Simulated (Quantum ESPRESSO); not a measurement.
# CrSe2: which magnetic order is lowest, part 2 of 2

Wanted: the moments of CrSe2 and the energy of each order that was tried.

Quantum ESPRESSO 7.5; PBE with U = 3.5 eV on Cr d (ortho-atomic projectors); plane waves with GBRV 1.5 PBE potentials, no spin-orbit coupling.

So far, absolute magnetization (μB): step 2 (run 1 (ferro +)) 4.02.

## Step 3: Run 2, typed as antiferro q=(0,0,1/2) +−

The cell is doubled to 6 atoms to hold this order. The wavevector q is in fractions of the reciprocal vectors of the crystal's primitive cell, as the cells of these inputs are built from it; moments change sign between cells as cos(2π q·R).

The input, pw.in:

```
&CONTROL
  calculation = 'scf'
  prefix = 'pwscf'
  outdir = './tmp'
  pseudo_dir = './pseudo'
  disk_io = 'nowf'
/
&SYSTEM
  ibrav = 0
  celldm(1) = 8
  nat = 6
  ntyp = 3
  ecutwfc = 40
  ecutrho = 280
  nbnd = 36
  occupations = 'smearing'
  smearing = 'fd'
  degauss = 0.00367493
  nspin = 2
  starting_magnetization(1) = 0.2143
  starting_magnetization(2) = -0.2143
  starting_magnetization(3) = 0
/
&ELECTRONS
  conv_thr = 1.2d-08
  electron_maxstep = 150
  mixing_beta = 0.3
/
ATOMIC_SPECIES
Cr1    51.9961 cr_pbe_v1.5.uspp.F.UPF
Cr2    51.9961 cr_pbe_v1.5.uspp.F.UPF
Se     78.9710 se_pbe_v1.uspp.F.UPF
CELL_PARAMETERS alat
   0.8333847648077    0.0000000000000    0.0000000000000
  -0.4166923824039    0.7217323774408    0.0000000000000
   0.0000000000000    0.0000000000000    2.7273599201999
ATOMIC_POSITIONS crystal
Cr1     0.0000000000    0.0000000000    0.0000000000
Cr2     0.0000000000    0.0000000000    0.5000000000
Se      0.6666666700    0.3333333300    0.3764255050
Se      0.6666666700    0.3333333300    0.8764255050
Se      0.3333333300    0.6666666700    0.1235744950
Se      0.3333333300    0.6666666700    0.6235744950
K_POINTS automatic
8 8 2 0 0 0
HUBBARD {ortho-atomic}
U Cr1-3d 3.5000
U Cr2-3d 3.5000
```

Command:

```bash
> OMP_NUM_THREADS=1 mpirun -n 4 pw.x -nk 4 -in pw.in > pw.out
```

What it wrote:

```text
[banner, memory and clock lines left out]
Program PWSCF v.7.5 starts

     Message from routine setup:
     using ibrav=0 with symmetry is DISCOURAGED, use correct ibrav instead

     bravais-lattice index     =            0
     lattice parameter (alat)  =       8.0000  a.u.
     unit-cell volume          =     839.9127 (a.u.)^3
     number of atoms/cell      =            6
     number of atomic types    =            3
     number of electrons       =        52.00
     number of Kohn-Sham states=           36
     kinetic-energy cutoff     =      40.0000  Ry
     charge density cutoff     =     280.0000  Ry
     scf convergence threshold =      1.2E-08
     mixing beta               =       0.3000
     number of iterations used =            8  plain     mixing
     Exchange-correlation= SLA  PW   PBE  PBE
                           (   1   4   3   4   0   0   0)
     Hubbard projectors: ortho-atomic
     Hubbard parameters of DFT+U (Dudarev formulation) in eV:
     U(Cr1-3d) =  3.5000
     U(Cr2-3d) =  3.5000

     Internal variables: lda_plus_u =T, lda_plus_u_kind = 0

     Internal variables: orbital_resolved =F, hub_pot_fix =F, apply_U = F

     celldm(1)=   8.000000  celldm(2)=   0.000000  celldm(3)=   0.000000
     celldm(4)=   0.000000  celldm(5)=   0.000000  celldm(6)=   0.000000

     crystal axes: (cart. coord. in units of alat)
               a(1) = (   0.833385   0.000000   0.000000 )
               a(2) = (  -0.416692   0.721732   0.000000 )
               a(3) = (   0.000000   0.000000   2.727360 )

     reciprocal axes: (cart. coord. in units 2 pi/alat)
               b(1) = (  1.199926  0.692778 -0.000000 )
               b(2) = (  0.000000  1.385555  0.000000 )
               b(3) = (  0.000000 -0.000000  0.366655 )

     PseudoPot. # 1 for Cr read from file:
     cr_pbe_v1.5.uspp.F.UPF
     Pseudo is Ultrasoft + core correction, Zval = 14.0

     PseudoPot. # 2 for Cr read from file:
     cr_pbe_v1.5.uspp.F.UPF
     Pseudo is Ultrasoft + core correction, Zval = 14.0

     PseudoPot. # 3 for Se read from file:
     se_pbe_v1.uspp.F.UPF
     Pseudo is Ultrasoft + core correction, Zval =  6.0

     atomic species   valence    mass     pseudopotential
     Cr1              14.00    51.99610     Cr( 1.00)
     Cr2              14.00    51.99610     Cr( 1.00)
     Se                6.00    78.97100     Se( 1.00)

     Starting magnetic structure
     atomic species   magnetization
     Cr1             0.214
     Cr2            -0.214
     Se              0.000

     12 Sym. Ops., with inversion, found

   Cartesian axes

     site n.     atom                  positions (alat units)
         1        Cr1    tau(   1) = (   0.0000000   0.0000000   0.0000000  )
         2        Cr2    tau(   2) = (   0.0000000   0.0000000   1.3636800  )
         3        Se     tau(   3) = (   0.4166924   0.2405775   1.0266478  )
         4        Se     tau(   4) = (   0.4166924   0.2405775   2.3903278  )
         5        Se     tau(   5) = (  -0.0000000   0.4811549   0.3370321  )
         6        Se     tau(   6) = (  -0.0000000   0.4811549   1.7007121  )

     number of k points=    20  Fermi-Dirac smearing, width (Ry)=  0.0037
                       cart. coord. in units 2pi/alat
        k(    1) = (   0.0000000   0.0000000   0.0000000), wk =   0.0078125
        k(    2) = (   0.0000000   0.0000000  -0.1833275), wk =   0.0078125
        k(    3) = (   0.0000000   0.1731944   0.0000000), wk =   0.0468750
        k(    4) = (   0.0000000   0.1731944  -0.1833275), wk =   0.0468750
        k(    5) = (   0.0000000   0.3463888   0.0000000), wk =   0.0468750
        [... 15 further k-points ...]

     Dense  grid:    66471 G-vectors     FFT dimensions: (  36,  36, 120)

     Smooth grid:    28905 G-vectors     FFT dimensions: (  27,  27,  90)

     Check: negative core charge=   -0.000002
     Generating pointlists ...
     new r_m :   0.2423 (alat units)  1.9386 (a.u.) for type    1
     new r_m :   0.2423 (alat units)  1.9386 (a.u.) for type    2
     new r_m :   0.2423 (alat units)  1.9386 (a.u.) for type    3

     Initial potential from superposition of free atoms

     starting charge      49.9997, renormalised to      52.0000

     negative rho (up, down):  1.795E-03 1.795E-03

     STARTING HUBBARD OCCUPATIONS:

     =================== HUBBARD OCCUPATIONS ===================
     ------------------------ ATOM    1 ------------------------
     Tr[ns(  1)] (up, down, total) =   3.40000  0.00000  3.40000
     Atomic magnetic moment for atom   1 =   3.40000
     [... lines left out ...]
     ------------------------ ATOM    2 ------------------------
     Tr[ns(  2)] (up, down, total) =   0.00000  3.40000  3.40000
     Atomic magnetic moment for atom   2 =  -3.40000
     [... lines left out ...]
     Number of occupied Hubbard levels =    6.8000

     Atomic wfc used for Hubbard projectors are orthogonalized

     Starting wfcs are   36 randomized atomic wfcs

     Self-consistent Calculation

     iteration #  1     ecut=    40.00 Ry     beta= 0.30
     Davidson diagonalization with overlap
     ethr =  1.00E-02,  avg # of iterations =  4.9

     =================== HUBBARD OCCUPATIONS ===================
     ------------------------ ATOM    1 ------------------------
     Tr[ns(  1)] (up, down, total) =   3.21305  0.46894  3.68200
     Atomic magnetic moment for atom   1 =   2.74411
     [... lines left out ...]
     ------------------------ ATOM    2 ------------------------
     Tr[ns(  2)] (up, down, total) =   0.46894  3.21272  3.68165
     Atomic magnetic moment for atom   2 =  -2.74378
     [... lines left out ...]
     Number of occupied Hubbard levels =    7.3636

     negative rho (up, down):  1.955E-03 1.956E-03

     total energy              =    -524.83334050 Ry
     estimated scf accuracy    <       1.36569721 Ry

     total magnetization       =    -0.00 Bohr mag/cell
     absolute magnetization    =     6.40 Bohr mag/cell

     iteration #  2     ecut=    40.00 Ry     beta= 0.30
     Davidson diagonalization with overlap
     ethr =  2.63E-03,  avg # of iterations =  2.1

     negative rho (up, down):  1.806E-03 1.806E-03

     total energy              =    -525.03816558 Ry
     estimated scf accuracy    <       1.92399836 Ry

     total magnetization       =     0.00 Bohr mag/cell
     absolute magnetization    =     7.70 Bohr mag/cell

     [... further iterations left out ...]

     iteration # 14     ecut=    40.00 Ry     beta= 0.30
     Davidson diagonalization with overlap
     ethr =  3.49E-10,  avg # of iterations =  2.0

     negative rho (up, down):  3.689E-03 3.690E-03

     total energy              =    -525.26709953 Ry
     estimated scf accuracy    <       0.00000003 Ry

     total magnetization       =    -0.00 Bohr mag/cell
     absolute magnetization    =     8.13 Bohr mag/cell

     iteration # 15     ecut=    40.00 Ry     beta= 0.30
     Davidson diagonalization with overlap
     ethr =  5.63E-11,  avg # of iterations =  4.6

     negative rho (up, down):  3.690E-03 3.690E-03

     Magnetic moment per site  (integrated on atomic sphere of radius R)
     atom   1 (R=0.242)  charge= 12.1111  magn=  3.0260
     atom   2 (R=0.242)  charge= 12.1111  magn= -3.0260
     atom   3 (R=0.242)  charge=  3.6849  magn=  0.2442
     atom   4 (R=0.242)  charge=  3.6850  magn= -0.2442
     atom   5 (R=0.242)  charge=  3.6850  magn= -0.2442
     atom   6 (R=0.242)  charge=  3.6849  magn=  0.2442

     End of self-consistent calculation

     =================== HUBBARD OCCUPATIONS ===================
     ------------------------ ATOM    1 ------------------------
     Tr[ns(  1)] (up, down, total) =   3.94778  0.56142  4.50921
     Atomic magnetic moment for atom   1 =   3.38636
     [... lines left out ...]
     ------------------------ ATOM    2 ------------------------
     Tr[ns(  2)] (up, down, total) =   0.56143  3.94778  4.50921
     Atomic magnetic moment for atom   2 =  -3.38635
     [... lines left out ...]
     Number of occupied Hubbard levels =    9.0184

     [... lines left out ...]
     the Fermi energy is     7.5873 ev

!    total energy              =    -525.26709960 Ry
     estimated scf accuracy    <          6.4E-09 Ry
     smearing contrib. (-TS)   =      -0.00128992 Ry
     internal energy E=F+TS    =    -525.26580968 Ry

     The total energy is F=E-TS. E is the sum of the following terms:
     one-electron contribution =    -283.35269104 Ry
     hartree contribution      =     160.91576339 Ry
     xc contribution           =    -164.09364179 Ry
     ewald contribution        =    -239.01646782 Ry
     Hubbard energy            =       0.28122758 Ry

     total magnetization       =     0.00 Bohr mag/cell
     absolute magnetization    =     8.13 Bohr mag/cell

     convergence has been achieved in  15 iterations
```

Run time: 28 s. Hardware: 4 MPI ranks of Intel Xeon 6975P-C (Granite Rapids), shared host; peak memory 0.72 GiB.

Spin moment in the atom's sphere by atom:

```csv
atom,spin moment in the atom's sphere (μB)
Cr1,3.03
Cr2,-3.03
Se3,0.24
Se4,-0.24
Se5,-0.24
Se6,0.24
```

This step gave:

```
smearing term TS       : 0.01755 eV
magnetization          : 0 μB
absolute magnetization : 8.128 μB
final state            : antiferromagnetic
```

Spin density in the ac plane at fractional y = 0.000, with atoms of Cr within 0.2 Å of it.

Ten even steps from '_' (-3.5 e/Å³) to '@' (3.5 e/Å³), each cell a mean:
```
@@##**++++++++==++++++++**##
++++++++++========++++++++++
++++++++==============++++++
++++++==================++++
============================
============================
++++++++++++++++++++++++++++
==++++++++++++++++++++++++==
======++++++++++++++++++====
========++++++++++++========
----========++++++========--
__..--==================::__
__::--========++========--::
==========++++++++==========
========++++++++++++++======
======++++++++++++++++++====
++++++++++++++++++++++++++++
++++++++++++++++++++++++++++
============================
++========================++
++++++==================++++
++++++++============++++++++
****++++++++======++++++++**
@@%%**++++++++++++++++++##@@
```
Columns run along a (3.5 Å), rows up along c (11.5 Å). Atoms in or near the plane, at fractional coordinates: Cr at (0.00, 0.00), Cr at (0.00, 0.50).

Valence density in the ac plane at fractional y = 0.000, with atoms of Cr within 0.2 Å of it. It is the smooth field of the valence electrons, not physical close to the nuclei.

Ten steps, logarithmic in the rise over the least value, from '0' (0 e/Å³) to '9' (12 e/Å³), each cell a mean:
```
99742211122579
54322222222235
11122233322111
00112222221110
00001111111000
00000000000000
00000011100000
00011122211000
11112233222111
22222233322222
77532222222357
99842111123589
99742211122579
54322222222235
11122233322111
00112222221110
00001111111000
00000000000000
00000011100000
00011122211000
11112233222111
22222233322222
77532222222357
99842111123589
```
Columns run along a (3.5 Å), rows up along c (11.5 Å). Atoms in or near the plane, at fractional coordinates: Cr at (0.00, 0.00), Cr at (0.00, 0.50).

## Step 4: Run 3 (antiferro q=(0,1/2,0) +−)

The cell is doubled to 6 atoms to hold this order.

The input, pw.in:

```
&CONTROL
  calculation = 'scf'
  prefix = 'pwscf'
  outdir = './tmp'
  pseudo_dir = './pseudo'
  disk_io = 'nowf'
/
&SYSTEM
  ibrav = 0
  celldm(1) = 8
  nat = 6
  ntyp = 3
  ecutwfc = 40
  ecutrho = 280
  nbnd = 36
  occupations = 'smearing'
  smearing = 'fd'
  degauss = 0.00367493
  nspin = 2
  starting_magnetization(1) = 0.2143
  starting_magnetization(2) = -0.2143
  starting_magnetization(3) = 0
/
&ELECTRONS
  conv_thr = 1.2d-08
  electron_maxstep = 150
  mixing_beta = 0.3
/
ATOMIC_SPECIES
Cr1    51.9961 cr_pbe_v1.5.uspp.F.UPF
Cr2    51.9961 cr_pbe_v1.5.uspp.F.UPF
Se     78.9710 se_pbe_v1.uspp.F.UPF
CELL_PARAMETERS alat
   0.8333847648077    0.0000000000000    0.0000000000000
  -0.8333847648077    1.4434647548815    0.0000000000000
   0.0000000000000    0.0000000000000    1.3636799600999
ATOMIC_POSITIONS crystal
Cr1     0.0000000000    0.0000000000    0.0000000000
Cr2     0.0000000000    0.5000000000    0.0000000000
Se      0.6666666700    0.1666666650    0.7528510100
Se      0.6666666700    0.6666666650    0.7528510100
Se      0.3333333300    0.3333333350    0.2471489900
Se      0.3333333300    0.8333333350    0.2471489900
K_POINTS automatic
8 4 4 0 0 0
HUBBARD {ortho-atomic}
U Cr1-3d 3.5000
U Cr2-3d 3.5000
```

What it wrote:

```text
     [... lines left out ...]
Program PWSCF v.7.5 starts
     [... lines left out ...]
     number of atoms/cell      =            6
     [... lines left out ...]
     number of electrons       =        52.00
     number of Kohn-Sham states=           36
     kinetic-energy cutoff     =      40.0000  Ry
     charge density cutoff     =     280.0000  Ry
     scf convergence threshold =      1.2E-08
     [... lines left out ...]
      4 Sym. Ops., with inversion, found
     [... lines left out ...]
     number of k points=    46  Fermi-Dirac smearing, width (Ry)=  0.0037
     [... lines left out ...]
     iteration # 14     ecut=    40.00 Ry     beta= 0.30
     [... lines left out ...]
     Magnetic moment per site  (integrated on atomic sphere of radius R)
     atom   1 (R=0.242)  charge= 12.1041  magn=  2.9320
     atom   2 (R=0.242)  charge= 12.1041  magn= -2.9320
     atom   3 (R=0.242)  charge=  3.6856  magn= -0.0535
     atom   4 (R=0.242)  charge=  3.6856  magn=  0.0535
     atom   5 (R=0.242)  charge=  3.6856  magn=  0.0535
     atom   6 (R=0.242)  charge=  3.6856  magn= -0.0535
     [... lines left out ...]
     Tr[ns(  1)] (up, down, total) =   3.89436  0.61004  4.50440
     [... lines left out ...]
     Tr[ns(  2)] (up, down, total) =   0.61004  3.89435  4.50440
     [... lines left out ...]
     the Fermi energy is     7.5650 ev
!    total energy              =    -525.25402611 Ry
     estimated scf accuracy    <          9.8E-09 Ry
     smearing contrib. (-TS)   =      -0.00220807 Ry
     [... lines left out ...]
     total magnetization       =     0.00 Bohr mag/cell
     absolute magnetization    =     7.19 Bohr mag/cell
     convergence has been achieved in  14 iterations
```

The job ended after 50 s (4 MPI ranks; peak memory 0.78 GiB).

Spin moment in the atom's sphere by atom:

```csv
atom,spin moment in the atom's sphere (μB)
Cr1,2.93
Cr2,-2.93
Se3,-0.05
Se4,0.05
Se5,0.05
Se6,-0.05
```

Read from the output:

* smearing term TS: 0.03004 eV
* magnetization: 0 μB
* absolute magnetization: 7.193 μB
* final state: antiferromagnetic

## Step 5: Run 4, typed as no spin polarisation

The input, pw.in:

```
&CONTROL
  calculation = 'scf'
  prefix = 'pwscf'
  outdir = './tmp'
  pseudo_dir = './pseudo'
  disk_io = 'nowf'
/
&SYSTEM
  ibrav = 0
  celldm(1) = 8
  nat = 3
  ntyp = 2
  ecutwfc = 40
  ecutrho = 280
  nbnd = 20
  occupations = 'smearing'
  smearing = 'fd'
  degauss = 0.00367493
/
&ELECTRONS
  conv_thr = 6d-09
  electron_maxstep = 150
  mixing_beta = 0.3
/
ATOMIC_SPECIES
Cr     51.9961 cr_pbe_v1.5.uspp.F.UPF
Se     78.9710 se_pbe_v1.uspp.F.UPF
CELL_PARAMETERS alat
   0.8333847648077    0.0000000000000    0.0000000000000
  -0.4166923824039    0.7217323774408    0.0000000000000
   0.0000000000000    0.0000000000000    1.3636799600999
ATOMIC_POSITIONS crystal
Cr      0.0000000000    0.0000000000    0.0000000000
Se      0.6666666700    0.3333333300    0.7528510100
Se      0.3333333300    0.6666666700    0.2471489900
K_POINTS automatic
8 8 4 0 0 0
HUBBARD {ortho-atomic}
U Cr-3d 3.5000
```

What it wrote:

```text
     [... lines left out ...]
Program PWSCF v.7.5 starts
     [... lines left out ...]
     number of atoms/cell      =            3
     [... lines left out ...]
     number of electrons       =        26.00
     number of Kohn-Sham states=           20
     kinetic-energy cutoff     =      40.0000  Ry
     charge density cutoff     =     280.0000  Ry
     scf convergence threshold =      6.0E-09
     [... lines left out ...]
     12 Sym. Ops., with inversion, found
     [... lines left out ...]
     number of k points=    35  Fermi-Dirac smearing, width (Ry)=  0.0037
     [... lines left out ...]
     iteration # 16     ecut=    40.00 Ry     beta= 0.30
     [... lines left out ...]
     Tr[ns(  1)] =   4.62329
     [... lines left out ...]
     the Fermi energy is     8.1227 ev
!    total energy              =    -262.43351255 Ry
     estimated scf accuracy    <          1.8E-10 Ry
     smearing contrib. (-TS)   =      -0.00134683 Ry
     [... lines left out ...]
     convergence has been achieved in  16 iterations
```

Elapsed: 6.6 s, on 4 MPI ranks; peak memory 0.39 GiB.

Numbers from this step:

```
smearing term TS : 0.01832 eV
final state      : non-magnetic (no spin polarisation)
```

## Step 6: Energies of the orders

An order is kept where moments of 0.15 μB or more survive with the typed signs; meshes match where a doubled cell samples the same k points as the first cell.

Orders:

```csv
start,final state,typed order kept,energy over the lowest (meV a seeded atom),largest site moment (μB),net moment (μB a cell of the first run),mesh matched,CPU time (s)
ferro +,ferromagnetic,yes,0.2121,2.991,2.588,yes,42.41
"antiferro q=(0,0,1/2) +-",antiferromagnetic,yes,0,3.026,0,yes,110.6
"antiferro q=(0,1/2,0) +-",antiferromagnetic,yes,88.94,2.932,0,yes,198.3
no spin polarisation,non-magnetic,-,2722,0,0,yes,25.37
```

## Step 7: Occupations of the corrected shells in the lowest state

Occupations of the Hubbard shells:

```csv
block,type,shell,spin,electrons,occupation numbers
1,Cr1,3d,up,3.948,0.544 0.544 0.950 0.950 0.959
1,Cr1,3d,down,0.5614,0.041 0.044 0.044 0.216 0.216
2,Cr2,3d,up,0.5614,0.041 0.044 0.044 0.216 0.216
2,Cr2,3d,down,3.948,0.544 0.544 0.950 0.950 0.959
```

## Step 8: Results

```json
{
  "lowest state found": "antiferromagnetic (from antiferro q=(0,0,1/2) +-)",
  "largest site moment": "3.03 μB",
  "next state with moments": "ferromagnetic, 0.212 meV a seeded atom higher",
  "state without moments (under the same U)": "2722 meV a seeded atom higher"
}
```

What this shows: The two lowest states lie so close that the mesh, the smearing, the functional or spin–orbit coupling could swap them. Under a U the spinless run pays the Hubbard penalty of a partly filled shell, so its energy overstates what forming the moments gains. Only these 4 starts were compared; other wavevectors, canted and longer-period orders were not. In another run degenerate orbitals of a corrected shell are partly filled, so under the U its energy may be too high.

[Logs and program files are shortened in this print: banners, set-up blocks, solver, clock and traceback lines can be left out without a mark of their own.]

[Logs are printed without paths, hosts, clocks, repeated set-up lines and the standing remarks that a program may print on its own settings, such as how far it seeks lower states.]

[Hosts, paths, dates, database ids (printed as entryN), source tags and the programs' standing remarks are cut or masked in the printed files.]

[Where a cell is said to come from a database of computed structures, the database is the Materials Project.]
